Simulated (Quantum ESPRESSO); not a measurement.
# E(M) of NdSb

How stiff is the total moment of NdSb, and does E(M) have further minima?

Main program and level: Quantum ESPRESSO 7.5; PBE; plane waves with SSSP 1.3 efficiency PBE potentials, no spin-orbit coupling.

Most raw output is cut from this account.

### Step 1. Set-up

The structure is cubic, space group Fm-3m (No. 225). The conventional cell has a = 6.338 Å, b = 6.338 Å, c = 6.338 Å, α = 90.00°, β = 90.00°, γ = 90.00°. Nd has 6 Sb at 3.17 Å nearest. Sb has 6 Nd at 3.17 Å nearest. Farther neighbours are not listed.

The cell comes from the Crystallography Open Database.

### Step 2. No moment imposed

pw.in reads:

```
&CONTROL
  calculation = 'scf'
  prefix = 'pwscf'
  outdir = './tmp'
  pseudo_dir = './pseudo'
  disk_io = 'nowf'
  tprnfor = .true.
  tstress = .true.
/
&SYSTEM
  ibrav = 0
  celldm(1) = 8
  nat = 2
  ntyp = 2
  ecutwfc = 50
  ecutrho = 400
  nbnd = 23
  occupations = 'smearing'
  smearing = 'fd'
  degauss = 0.00999582
  nspin = 2
  starting_magnetization(1) = 0.2143
  starting_magnetization(2) = 0
/
&ELECTRONS
  conv_thr = 4d-09
  electron_maxstep = 150
  mixing_beta = 0.3
/
ATOMIC_SPECIES
Nd    144.2420 Nd.paw.z_14.atompaw.wentzcovitch.v1.2.upf
Sb    121.7600 sb_pbe_v1.4.uspp.F.UPF
CELL_PARAMETERS alat
   0.0000000000000    0.7485677611174    0.7485677611174
   0.7485677611174    0.0000000000000    0.7485677611174
   0.7485677611174    0.7485677611174    0.0000000000000
ATOMIC_POSITIONS crystal
Nd      0.0000000000    0.0000000000    0.0000000000
Sb      0.5000000000    0.5000000000    0.5000000000
K_POINTS automatic
8 8 8 0 0 0
```

On the command line:

```sh
> OMP_NUM_THREADS=1 mpirun -n 2 pw.x -nk 2 -in pw.in > pw.out
```

Wall time 64 s (2 MPI ranks of AMD EPYC 9R45, shared host); peak memory 0.75 GiB.

Spin moment in the atom's sphere by atom:

```csv
atom,spin moment in the atom's sphere (μB)
Nd1,3.19
Sb2,-0.10
```

This step gave:

- smearing term TS: 0.6183 eV
- pressure: 1.748 GPa
- magnetization: 3.133 μB
- absolute magnetization: 3.388 μB
- final state: ferromagnetic

### Step 3. Moment fixed at 0 μB

The two spin channels are filled to separate Fermi energies, so that the total moment meets the target. Half of the up one less the down one is the slope dE/dM.

Edit pw.in of step 2 so:

```diff
@@ -16,3 +16,3 @@
   ecutrho = 400
-  nbnd = 23
+  nbnd = 24
   occupations = 'smearing'
@@ -21,4 +21,5 @@
   nspin = 2
-  starting_magnetization(1) = 0.2143
+  starting_magnetization(1) = 0.0107
   starting_magnetization(2) = 0
+  tot_magnetization = 0
 /
```

Elapsed: 71 s, on 2 MPI ranks; peak memory 0.75 GiB; 2.4 min of CPU time.

Numbers from this step:

| Quantity | Value |
| --- | --- |
| magnetization | 0 μB |
| absolute magnetization | 0 μB |
| half the difference of the two Fermi energies | 0 meV |
| largest moment | 0 μB |

### Step 4. Moment fixed at 0.529 μB

Edit pw.in of step 3 so:

```diff
@@ -21,5 +21,5 @@
   nspin = 2
-  starting_magnetization(1) = 0.0107
+  starting_magnetization(1) = 0.0378
   starting_magnetization(2) = 0
-  tot_magnetization = 0
+  tot_magnetization = 0.529
 /
```

Wall time 74 s (2 MPI ranks); peak memory 0.74 GiB.

Spin moment in the atom's sphere by atom:

```csv
atom,spin moment in the atom's sphere (μB)
Nd1,0.626
Sb2,-0.044
```

Numbers from this step:

```yaml
magnetization: 0.529 μB
absolute_magnetization: 0.724 μB
half_the_difference_of_the_two_fermi_energies: -176.9 meV
```

### Step 5. Moment fixed at 1.058 μB

Edit pw.in of step 4 so:

```diff
@@ -21,5 +21,5 @@
   nspin = 2
-  starting_magnetization(1) = 0.0378
+  starting_magnetization(1) = 0.0756
   starting_magnetization(2) = 0
-  tot_magnetization = 0.529
+  tot_magnetization = 1.058
 /
```

It took 1.7 min on 2 MPI ranks; peak memory 0.75 GiB; 3.3 min of CPU time.

Read from the output:

* magnetization: 1.058 μB
* absolute magnetization: 1.447 μB
* half the difference of the two Fermi energies: -349.1 meV
* largest moment: 1.251 μB

### Step 6. The curve

The runs not shown differ in the target, the start and the number of states alone. The point at 3.13 μB is the free run, entered with slope zero.

Energy over the lowest against total spin moment:

```csv
total spin moment (μB a cell),energy over the lowest (meV a cell)
0.00,1245
0.53,1198
1.06,1059
1.59,827
2.12,524
2.64,179
3.13,0
3.17,0.831
3.70,132
4.23,449
```

Table of dE/dM by total spin moment:

```csv
total spin moment (μB a cell),dE/dM (meV/μB)
0.00,0.0123
0.53,-177
1.06,-349
1.59,-496
2.12,-636
2.64,-619
3.13,0
3.17,41.0
3.70,435
4.23,752
```

Largest site moment against total spin moment:

| total spin moment (μB a cell) | largest site moment (μB) |
| --- | --- |
| 0.00 | 1.3e-5 |
| 0.53 | 0.626 |
| 1.06 | 1.25 |
| 1.59 | 1.85 |
| 2.12 | 2.46 |
| 2.64 | 2.96 |
| 3.13 | 3.19 |
| 3.17 | 3.20 |
| 3.70 | 3.36 |
| 4.23 | 3.51 |

### Step 7. What came out

| Quantity | Value |
| --- | --- |
| moment of the free run | 3.13 μB a cell |
| energy at zero total moment | 1245 meV a cell over the lowest |
| ΔE/ΔM² from the lowest point to 3.70 and to 2.64 μB | 410 and 749 meV/μB² |

In words: At zero total moment the site moments vanish, so the 1245 meV a cell is the energy of forming them. The points show one minimum alone. The cell holds one seeded atom, so opposed orders, which may lie lower, cannot form in it. Open 4f shells have many stationary orbital fillings, so the state need not be the lowest, and spin-only moments miss the orbital part. Without a U the 4f states are treated as itinerant, which they seldom are. Energies are free energies at an electronic temperature of 1580 K, which lowers moments and differences where the moments are itinerant.

[Logs and program files are shortened in this print: banners, set-up blocks, solver, clock and traceback lines can be left out without a mark of their own.]

[Logs are printed without paths, hosts, clocks, repeated set-up lines and the standing remarks that a program may print on its own settings, such as how far it seeks lower states.]

[Hosts, paths, dates, database ids (printed as entryN), source tags and the programs' standing remarks are cut or masked in the printed files.]

[Where a cell is said to come from a database of computed structures, the database is the Materials Project.]
